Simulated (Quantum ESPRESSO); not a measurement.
# Core-hole calculation of the O K edge in ThTeO (P4/nmm), part 2 of 3

What does one-electron theory with a core hole give for the O K edge of ThTeO (P4/nmm)?

Quantum ESPRESSO 7.5; X-ray absorption near-edge structure, plane-wave PAW LDA, one-electron final states by a Lanczos continued fraction.

So far. Step 2 (The field without a hole): The mesh shows no gap, so the system is treated as a metal and the core electron is put at the Fermi level (neutral cell). Step 3 (Spectrum without a core hole, O atom 5): Main maxima below 24 eV (height): 2.7 eV (1.71), 5.9 eV (2.39), 10.3 eV (1.04), 11.6 eV (1.13), 14.4 eV (0.86) and 17.4 eV (0.62). A K edge sees empty p states; the first features are O p mixed into the empty 5f states of Th, followed by its 6d bands.

**6. The atom with a core hole**

Level of this step: all-electron atom with a core hole and its PAW potential, LDA, scalar-relativistic (Quantum ESPRESSO).

The frozen core must hold the hole, so the absorber gets a data set of its own.

O.lda-n-kjpaw-1sch.ld1.in

```
&input
   title='O', zed=8., rel=1, iswitch=3, dft='PZ',
   config='1s1 2s2 2p5'
/
&inputp
   file_pseudopw='O.lda-n-kjpaw-1sch.UPF', author='',
   lpaw=.true.,
   pseudotype=3,
   lloc=-1,
   rcloc=1.1,
   which_augfun='PSQ',
   rmatch_augfun_nc=.true.,
   nlcc=.true.,
   new_core_ps=.true.,
   rcore=0.7,
   tm=.true.,
   zval=7,
   lgipaw_reconstruction=.true., use_paw_as_gipaw=.true.
/
4
2S  1  0  2.00  0.00  1.00  1.30  0.0
2S  1  0  0.00  1.00  1.00  1.30  0.0
2P  2  1  5.00  0.00  0.90  1.35  0.0
2P  2  1  0.00  0.05  0.90  1.35  0.0
```

Command:

```
ld1.x < O.lda-n-kjpaw-1sch.ld1.in > O.lda-n-kjpaw-1sch.ld1.out
```

The program printed:

```text
     [... banner and references ...]
PAW data will be used for GIPAW calculation
     --------------------------- All-electron run ----------------------------

     O
     scalar relativistic calculation

     atomic number is  8.00
     dft =PZ   lsd =0 sic =0 latt =0  beta=0.20 tr2=1.0E-14
     Exchange-correlation= PZ
                           (   1   1   0   0   0   0   0)
     mesh =1095 r(mesh) =  99.04343 a.u. xmin = -7.00 dx = 0.01250
     1 Ry =  13.60569312 eV, c = 137.03599908

     n l     nl                  e(Ry)          e(Ha)          e(eV)
     1 0     1S 1( 1.00)       -41.9355       -20.9678      -570.5619
     2 0     2S 1( 2.00)        -1.9275        -0.9637       -26.2246
     2 1     2P 1( 5.00)        -0.8665        -0.4332       -11.7888

     final scf error:  4.0E-15 reached in  24 iterations

     Etot =    -110.050736 Ry,     -55.025368 Ha,   -1497.316544 eV

     Ekin =     109.503055 Ry,      54.751527 Ha,    1489.864957 eV
     Encl =    -270.735536 Ry,    -135.367768 Ha,   -3683.544616 eV
     Eh   =      63.959833 Ry,      31.979916 Ha,     870.217855 eV
     Exc  =     -12.778088 Ry,      -6.389044 Ha,    -173.854739 eV

     normalization and overlap integrals

     s(1S/1S) =  1.000000  <r> =   0.1934  <r2> =    0.0503  r(max) =   0.1266
     s(1S/2S) = -0.000240
     s(2S/2S) =  1.000000  <r> =   1.0741  <r2> =    1.4086  r(max) =   0.8151
     s(2P/2P) =  1.000000  <r> =   1.0981  <r2> =    1.6070  r(max) =   0.7104

     ------------------------ End of All-electron run ------------------------

     --------------------- Generating PAW atomic setup --------------------

      Generating local potential from pseudized AE potential:
      Matching radius rcloc =   1.1000

[...]
(   1   1   0   0   0   0   0)
     mesh =1095 r(mesh) =  99.04343 a.u. xmin = -7.00 dx = 0.01250
     1 Ry =  13.60569312 eV, c = 137.03599908

     n l     nl                  e(Ry)          e(Ha)          e(eV)
[...]
final scf error:  4.0E-15 reached in  24 iterations

     Etot =    -110.050736 Ry,     -55.025368 Ha,   -1497.316544 eV

     Ekin =     109.503055 Ry,      54.751527 Ha,    1489.864957 eV
     Encl =    -270.735536 Ry,    -135.367768 Ha,   -3683.544616 eV
     Eh   =      63.959833 Ry,      31.979916 Ha,     870.217855 eV
     Exc  =     -12.778088 Ry,      -6.389044 Ha,    -173.854739 eV

     normalization and overlap integrals

     s(1S/1S) =  1.000000  <r> =   0.1934  <r2> =    0.0503  r(max) =   0.1266
     s(1S/2S) = -0.000240
     s(2S/2S) =  1.000000  <r> =   1.0741  <r2> =    1.4086  r(max) =   0.8151
     s(2P/2P) =  1.000000  <r> =   1.0981  <r2> =    1.6070  r(max) =   0.7104

     ------------------------ End of All-electron run ------------------------

     ---------------------- Testing the pseudopotential ----------------------

     O
     scalar relativistic calculation

     atomic number is  8.00   valence charge is  7.00
     dft = SLA  PZ   NOGX NOGC   lsd =0 sic =0 latt =0  beta=0.20 tr2=1.0E-14
     mesh =1095 r(mesh) =  99.04343 xmin = -7.00 dx = 0.01250

     n l     nl             e AE (Ry)        e PS (Ry)    De AE-PS (Ry)
     1 0     2S   1( 2.00)       -1.92747       -1.92748        0.00000
     2 1     2P   1( 5.00)       -0.86646       -0.86647        0.00001

     eps = 5.7E-18  iter =  4

     Etot =    -110.050736 Ry,     -55.025368 Ha,   -1497.316544 eV
     Etotps =   -50.907907 Ry,     -25.453954 Ha,    -692.637362 eV

     Ekin =      48.297585 Ry,      24.148792 Ha,     657.122117 eV
     Encl =    -128.150435 Ry,     -64.075217 Ha,   -1743.575486 eV
     Ehrt =      41.723026 Ry,      20.861513 Ha,     567.670689 eV
     Ecxc =     -12.778083 Ry,      -6.389042 Ha,    -173.854681 eV
     (Ecc =      -0.066544 Ry,      -0.033272 Ha,      -0.905381 eV)

     ---------------------- End of pseudopotential test ----------------------
```

Elapsed: 0.64 s, on 1 MPI rank of Arm Neoverse V1, shared host; peak memory 0.12 GiB.

Removing the core electron and adding it to the valence shell costs the free atom 530.6 eV.

**7. Supercell with XCH, O atom 5**

The holes are 5.8 Å apart. The excited electron is kept in the cell, where it fills the lowest empty states and screens the hole.

scf.in

```
&control
   calculation='scf', prefix='x', pseudo_dir='../pp', outdir='tmp', tprnfor=.true.
/
&system
   ibrav=0, nat=12, ntyp=4, nbnd=60
   ecutwfc=88, ecutrho=490
   occupations='smearing', smearing='mv', degauss=0.015
/
&electrons
   conv_thr=1.2e-07, electron_maxstep=120
   mixing_beta=0.5
/
ATOMIC_SPECIES
Th 1.0 Th.lda-spfn-kjpaw.UPF
Te 1.0 Te.lda-n-kjpaw.UPF
O0 1.0 O.lda-n-kjpaw-1sch.UPF
O 1.0 O.lda-n-kjpaw.UPF
CELL_PARAMETERS angstrom
  -4.12800000 4.12800000 0.00000000
  -4.12800000 -4.12800000 0.00000000
  4.12800000 0.00000000 7.55800000
ATOMIC_POSITIONS crystal
Th   0.66459500 0.16459500 0.82919000
Th   0.16459500 0.66459500 0.82919000
Th   0.83540500 0.83540500 0.17081000
Th   0.33540500 0.33540500 0.17081000
Te   0.43260000 0.93260000 0.36520000
Te   0.93260000 0.43260000 0.36520000
Te   0.06740000 0.06740000 0.63480000
Te   0.56740000 0.56740000 0.63480000
O0   0.00000000 0.50000000 0.00000000
O    0.50000000 0.00000000 0.00000000
O    0.00000000 0.00000000 0.00000000
O    0.50000000 0.50000000 0.00000000
K_POINTS automatic
5 5 5 0 0 0
```

Command:

```
OMP_NUM_THREADS=1 mpirun --oversubscribe --bind-to none -np 8 pw.x -nk 8 -in scf.in > scf.out
```

The program printed:

```text
     [... banner and references ...]
[banner, memory and clock lines left out]
using ibrav=0 with symmetry is DISCOURAGED, use correct ibrav instead

     G-vector sticks info

     bravais-lattice index     =            0
     lattice parameter (alat)  =      11.0320  a.u.
     unit-cell volume          =    1738.2525 (a.u.)^3
     number of atoms/cell      =           12
     number of atomic types    =            4
     number of electrons       =        97.00
     number of Kohn-Sham states=           60
     kinetic-energy cutoff     =      88.0000  Ry
     charge density cutoff     =     490.0000  Ry
     scf convergence threshold =      1.2E-07
     mixing beta               =       0.5000
     number of iterations used =            8  plain     mixing
     Exchange-correlation= SLA  PZ   NOGX NOGC
                           (   1   1   0   0   0   0   0)

     celldm(1)=  11.031982  celldm(2)=   0.000000  celldm(3)=   0.000000
     celldm(4)=   0.000000  celldm(5)=   0.000000  celldm(6)=   0.000000

     crystal axes: (cart. coord. in units of alat)
               a(1) = (  -0.707107   0.707107   0.000000 )
               a(2) = (  -0.707107  -0.707107   0.000000 )
               a(3) = (   0.707107   0.000000   1.294649 )

     reciprocal axes: (cart. coord. in units 2 pi/alat)
               b(1) = ( -0.707107  0.707107  0.386205 )
               b(2) = ( -0.707107 -0.707107  0.386205 )
               b(3) = (  0.000000  0.000000  0.772410 )

     PseudoPot. #1 for Th:     Pseudo is Projector augmented-wave + core cor, Zval = 12.0

     PseudoPot. #2 for Te:     Pseudo is Projector augmented-wave + core cor, Zval =  6.0

[...]
End of self-consistent calculation

          k = 0.0000 0.0000 0.0000 ( 24239 PWs)   bands (ev):

   -27.8046 -27.7253 -27.7253 -27.7216 -12.2093  -8.7168  -8.5178  -7.3053
    -5.9228  -5.9228  -5.8626  -5.7137  -5.7137  -5.6904  -5.4575  -5.3477
    -5.3477  -4.5394  -3.7158  -3.4165   0.5275   1.5545   1.5545   1.5980
     2.7771   2.7771   3.0255   6.1610   6.1610   6.3160   6.8329   6.8329
     7.2183   7.6698   7.6698   7.7089   7.8747   8.0694   8.4694   9.8734
     9.8734  10.0310  10.0310  10.2154  10.2829  11.4997  12.1365  12.1365
    12.3297  13.1246  13.4047  13.5317  13.8693  13.9603  14.0385  14.0389
    14.0841  14.1222  14.2176  14.2203

     [... bands of 17 further k-points ...]

     the Fermi energy is    13.2624 ev

!    total energy              =   -5338.79744607 Ry
     total all-electron energy =   -266349.334165 Ry
     estimated scf accuracy    <       0.00000005 Ry
     smearing contrib. (-TS)   =      -0.00227339 Ry
     internal energy E=F+TS    =   -5338.79517268 Ry

     The total energy is F=E-TS. E is the sum of the following terms:
     one-electron contribution =    -123.83455633 Ry
     hartree contribution      =     129.54056165 Ry
     xc contribution           =    -478.20063473 Ry
     ewald contribution        =    -396.94163655 Ry
     one-center paw contrib.   =   -4469.35890672 Ry

     convergence has been achieved in  18 iterations

     Forces acting on atoms (cartesian axes, Ry/au):

     atom    1 type  1   force =     0.06685465   -0.00000000   -0.02634325
     atom    2 type  1   force =    -0.06685465    0.00000000   -0.02634325
     atom    3 type  1   force =    -0.00000000   -0.06685465    0.02634325
[...]
atom   11 type  4   force =    -0.00000000    0.00000000   -0.00000000
     atom   12 type  4   force =    -0.00000000    0.00000000   -0.00000000

     Total force =     0.145650     Total SCF correction =     0.000332

     XML data file, charge density, pseudopotentials, collected wavefunctions
```

Elapsed: 6.2 min, on 8 MPI ranks; peak memory 0.77 GiB; 50 min of CPU time.

Energy with the hole: -3623867.304 eV, cores included.

**8. Spectrum with XCH, O atom 5**

The Lanczos recursion gives the spectrum without computing empty bands; each polarisation needs a run of its own on the full k mesh. xe0 is set between filled and empty states, and states below it are cut, here at the Fermi level, which holds the excited electron. The file of filecore holds the core orbital, taken from the hole-free data set.

xspectra.in

```
&input_xspectra
   calculation='xanes_dipole', edge='K'
   prefix='x', outdir='tmp', xiabs=3, xe0=13.2624
   xonly_plot=.false., x_save_file='xanes.sav'
   xniter=3000, xcheck_conv=20, xerror=0.005
   xcoordcrys=.false., xepsilon(1)=1, xepsilon(2)=0, xepsilon(3)=0
/
&plot
   xnepoint=413, xemin=-10, xemax=45, terminator=.true., cut_occ_states=.true.
   xgamma=0.4
/
&pseudos
   filecore='../O.wfc'
/
&cut_occ
   cut_desmooth=0.1, cut_stepl=0.05, cut_stepu=0.05, cut_ierror=1e-5
/
5 5 5 0 0 0
```

xspectra_1.in, as its differences from xspectra.in of step 8:

```diff
@@ -5,3 +5,3 @@
    xniter=3000, xcheck_conv=20, xerror=0.005
-   xcoordcrys=.false., xepsilon(1)=1, xepsilon(2)=0, xepsilon(3)=0
+   xcoordcrys=.false., xepsilon(1)=0, xepsilon(2)=0, xepsilon(3)=1
 /
```

Command:

```
OMP_NUM_THREADS=1 mpirun --oversubscribe --bind-to none -np 8 xspectra.x -nk 8 -in xspectra.in > xspectra.out
```

The program printed:

```text
     [... banner and references ...]
Reading input_file

     calculation: xanes_dipole

     xepsilon  [cartesian coordinates]:   1.000000   0.000000   0.000000

     xonly_plot: FALSE
        => complete calculation: Lanczos + spectrum plot

     filecore (core-wavefunction file): ../O.wfc

     main plot parameters:
        cut_occ_states: TRUE
        gamma_mode:  constant
        -> using xgamma [eV]:  0.40
        xemin [eV]: -10.00
        xemax [eV]:  45.00
        xnepoint:  413
        xe0 [eV]:  13.262400 (energy zero read in input file)

     WARNING: variable ef_r is obsolete

                      Reading SCF save directory: x.save

     tmp/x.save/

     Exchange-correlation= PZ
                           (   1   1   0   0   0   0   0)

     G-vector sticks info

                           Getting the Fermi energy

     From SCF save directory:
        ehomo [eV]:   13.6051 (highest occupied level)
        elumo [eV]:   13.6273 (lowest occupied level)
        ef    [eV]:   13.6051

     -> ef (in eV) will be written in x_save_file

                           Energy zero of the spectrum

     -> ef will NOT be used as energy zero of the spectrum
       (because xe0 read in input file)

     G-vector sticks info

     bravais-lattice index     =            0
     lattice parameter (alat)  =      11.0320  a.u.
     unit-cell volume          =    1738.2525 (a.u.)^3
     number of atoms/cell      =           12
     number of atomic types    =            4
     number of electrons       =        97.00
     number of Kohn-Sham states=           60
     kinetic-energy cutoff     =      88.0000  Ry
     charge density cutoff     =     490.0000  Ry
     Exchange-correlation= PZ
                           (   1   1   0   0   0   0   0)

     celldm(1)=  11.031982  celldm(2)=   0.000000  celldm(3)=   0.000000
     celldm(4)=   0.000000  celldm(5)=   0.000000  celldm(6)=   0.000000

     crystal axes: (cart. coord. in units of alat)
               a(1) = (  -0.707107   0.707107   0.000000 )
               a(2) = (  -0.707107  -0.707107   0.000000 )
               a(3) = (   0.707107   0.000000   1.294649 )

     reciprocal axes: (cart. coord. in units 2 pi/alat)
               b(1) = ( -0.707107  0.707107  0.386205 )
               b(2) = ( -0.707107 -0.707107  0.386205 )
               b(3) = (  0.000000  0.000000  0.772410 )

     PseudoPot. #1 for Th:     Pseudo is Projector augmented-wave + core cor, Zval = 12.0

     PseudoPot. #2 for Te:     Pseudo is Projector augmented-wave + core cor, Zval =  6.0

     ../pp/O.lda-n-kjpaw-1sch.UPF
     Pseudo is Projector augmented-wave + core cor, Zval =  7.0
     Shape of augmentation charge: PSQ
     Using radial grid of 1095 points,  4 beta functions with:
                l(1) =   0
                l(2) =   0
                l(3) =   1
                l(4) =   1
     Q(r) pseudized with 0 coefficients

     ../pp/O.lda-n-kjpaw.UPF
     Pseudo is Projector augmented-wave + core cor, Zval =  6.0
     Shape of augmentation charge: PSQ
     Using radial grid of 1095 points,  4 beta functions with:
                l(1) =   0
                l(2) =   0
                l(3) =   1
                l(4) =   1
     Q(r) pseudized with 0 coefficients

     atomic species   valence    mass     pseudopotential
     Th               12.00     1.00000     Th( 1.00)
     Te                6.00     1.00000     Te( 1.00)
     O0                7.00     1.00000     O ( 1.00)
     O                 6.00     1.00000     O ( 1.00)

      8 Sym. Ops. (no inversion) found

   Cartesian axes

     site n.     atom                  positions (alat units)
         1        Th     tau(   1) = (  -0.0000000   0.3535534   1.0735104  )
         2        Th     tau(   2) = (  -0.0000000  -0.3535534   1.0735104  )
         3        Th     tau(   3) = (  -1.0606602   0.0000000   0.2211391  )
         4        Th     tau(   4) = (  -0.3535534   0.0000000   0.2211391  )
         5        Te     tau(   5) = (  -0.7071068  -0.3535534   0.4728060  )
[...]
9        O0     tau(   9) = (  -0.3535534  -0.3535534   0.0000000  )
        10        O      tau(  10) = (  -0.3535534   0.3535534   0.0000000  )
        11        O      tau(  11) = (   0.0000000   0.0000000   0.0000000  )
        12        O      tau(  12) = (  -0.7071068   0.0000000   0.0000000  )

     number of k points=   125  Marzari-Vanderbilt smearing, width (Ry)=  0.0150

     Number of k-points >= 100: set verbosity='high' to print them.

     Dense  grid:   318173 G-vectors     FFT dimensions: (  80,  80, 120)

     Smooth grid:   193865 G-vectors     FFT dimensions: (  72,  72, 100)

     The potential is recalculated from file :
     tmp/x.save/charge-density

     Starting wfcs are  100 atomic wfcs
     Checking if some PAW data can be deallocated...

               Reading core wavefunction file for the absorbing atom

     ../O.wfc successfully read

                              Attributing the PAW radii
                     for the absorbing atom [units: Bohr radius]

        PAW proj 1: r_paw(l= 0)= 1.95  (1.5*r_cut)
        PAW proj 2: r_paw(l= 0)= 1.95  (1.5*r_cut)
        PAW proj 3: r_paw(l= 1)= 2.03  (1.5*r_cut)
        PAW proj 4: r_paw(l= 1)= 2.03  (1.5*r_cut)

        NB: The calculation will not necessary use all these r_paw values.
            - For a edge in the electric-dipole approximation,
              only the r_paw(l=1) values are used.
            - For a K edge in the electric-quadrupole approximation,
              only the r_paw(l=2) values are used.

            - For a L2 or L3 edge in the electric-quadrupole approximation,

              all projectors (s, p and d) are used.

                          Starting XANES calculation
                     in the electric dipole approximation

     Method of calculation based on the Lanczos recursion algorithm
        - STEP 1: Construction of a kpoint-dependent Lanczos basis,
          in which the Hamiltonian is tridiagonal (each 'iter'
          corresponds to the calculation of one more Lanczos vector)
        - STEP 2: Calculation of the cross-section as a continued fraction
          averaged over the k-points.

     ... Begin STEP 1 ...

        Radial transition matrix element(s) used in the calculation of the
        initial vector of the Lanczos basis (|tilde{phi}_abs> normalized)
        | For PAW proj. (l=1) #1: radial matrix element =   0.161351071
        | For PAW proj. (l=1) #2: radial matrix element =   0.207521030

NB: the    16 k-point are not all listed below because npool=  8
        |-------------------------------------------------------------
        ! k-point #     1:  ( 0.0000,  0.0000,  0.0000),  0.0160,   1
        |-------------------------------------------------------------
 okvan= T
        |   Norm of the initial Lanczos vector: 0.11137488E+00
        |   Estimated error at iter     20:   1.00537775
        |   Estimated error at iter     40:   0.68434297
        |   Estimated error at iter     60:   0.12083202
        |   Estimated error at iter     80:   0.11973867
        |   Estimated error at iter    100:   0.09724849
[...]
!   => CONVERGED at iter    360 with error=  0.00406040
        |-------------------------------------------------------------
        ! k-point #     2:  ( 0.0000,  0.0000,  0.1545),  0.0160,   1
        |-------------------------------------------------------------
 okvan= T
        |   Norm of the initial Lanczos vector: 0.11137488E+00
[...]
!   => CONVERGED at iter    460 with error=  0.00351851
        |-------------------------------------------------------------
     [... 13 further k-points ...]
        ! k-point #    16:  (-0.4243, -0.4243,  0.2317),  0.0160,   1
        |-------------------------------------------------------------
 okvan= T
        |   Norm of the initial Lanczos vector: 0.11137488E+00
[...]
|   Estimated error at iter    480:   0.01155538
        |   Estimated error at iter    500:   0.00771090
        |   Estimated error at iter    520:   0.00678085
        !   => CONVERGED at iter    540 with error=  0.00369600

     Results of STEP 1 successfully written in x_save_file
     x_save_file name:
     ->  xanes.sav
     x_save_file version:  2

     ... End STEP 1 ...

     ... Begin STEP 2 ...

     The spectrum is calculated using the following parameters:
        xe0 [eV]:   13.2624
        the occupied states are elimintate from the spectrum
        xemin [eV]: -10.00
        xemax [eV]:  45.00
        xnepoint:  413
        constant broadening parameter [eV]:    0.400
        Core level energy [eV]:  -543.1
         (from electron binding energy of neutral atoms in X-ray data booklet)

     Cross-section successfully written in xanes.dat

     ... End STEP 2 ...

                                END JOB XSpectra
```

Elapsed: 12 min, on 8 MPI ranks; peak memory 0.52 GiB.

(Part 2 of 3 ends here.)

[Banner, clock and machine lines of the logs are left out without a mark of their own.]

[Logs are printed without paths, hosts, clocks, repeated set-up lines and the standing remarks that a program may print on its own settings, such as how far it seeks lower states.]

[Hosts, paths, dates, database ids (printed as entryN), source tags and the programs' standing remarks are cut or masked in the printed files.]

[Lists of maxima count a maximum above −3 eV only where it reaches 4 % of the highest in the window and stands out from its surroundings by 2 % of it (1.5 % where it reaches 55 %); shoulders and weaker maxima are passed over, and of the rest the first, up to two pre-edge ones and the few strongest are named.]
